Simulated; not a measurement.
Entries from a set of simulations; values are calculated unless marked as measured.

**Supercells of liquid ZrO2 at 3073 K (114 atoms): plane waves and support functions**

The cell holds 114 atoms: 76 O and 38 Zr. Cell: a = 11.827 Å, b = 11.827 Å, c = 11.827 Å, α = 90.0°, β = 90.0°, γ = 90.0°. 114 atoms (76 O, 38 Zr) placed at random at 4.46 g/cm^3, melted at 4500 K for 20 ps at fixed volume with the Morse and Coulomb pair potential with partial charges (Pedone, Malavasi, Menziani, Cormack and Segre, J. Phys. Chem. B 110, 11780 (2006)). Snapshot at the end of a hold of 20 ps at 3073 K and zero pressure.

| Item | Value |
| --- | --- |
| method | Kohn-Sham DFT, PBE, PAW (set soft_1), plane waves (and 2 further levels or steps) |
| program | unnamed code |
| settings of one run | cutoff 420 eV, 2×2×2 k-mesh, Fermi-Dirac occupations, smearing width 0.025 eV, threads 32, outputs asked (dos, eigenvalues, forces, populations, stress), repeats 1×1×1, PAW set soft 1 |
| cost | 8 runs, 7.4 min in all on 1 × NVIDIA GB200 with 32 threads of Arm Neoverse V2, shared host (the runs of this entry) |
| notes | The highest filled and lowest empty levels differ by 1.46 eV (on the run’s k-points); a semilocal functional tends to put such gaps too low. In a disordered cell it changes from sample to sample and from frame to frame. |
| free energy per atom | -1774.1530 eV/atom |
| pressure | -9.625 GPa |
| r.m.s. force component | 1.422 eV/Å |
| spacing of highest filled and lowest empty level | 1.46 eV |
| wall time of the 8 DFT runs | 7.4 min |

Repeating the cell at Γ samples more k-points: in plane waves the energy difference from the dense mesh goes from 0.372 meV/atom at 114 atoms to 0 at 912, and the force difference from 8.6 to 0.009 meV/Å; the gap goes from 1.49 to 1.46 eV. With plane waves, the time grows as the 1.5 power of the atom count between the two largest sizes, 114 and 912 atoms. The smaller run is short enough for fixed overheads to flatten this slope.

[Hosts, paths, dates, database ids (printed as entryN), source tags and the programs' standing remarks are cut or masked in the printed files.]
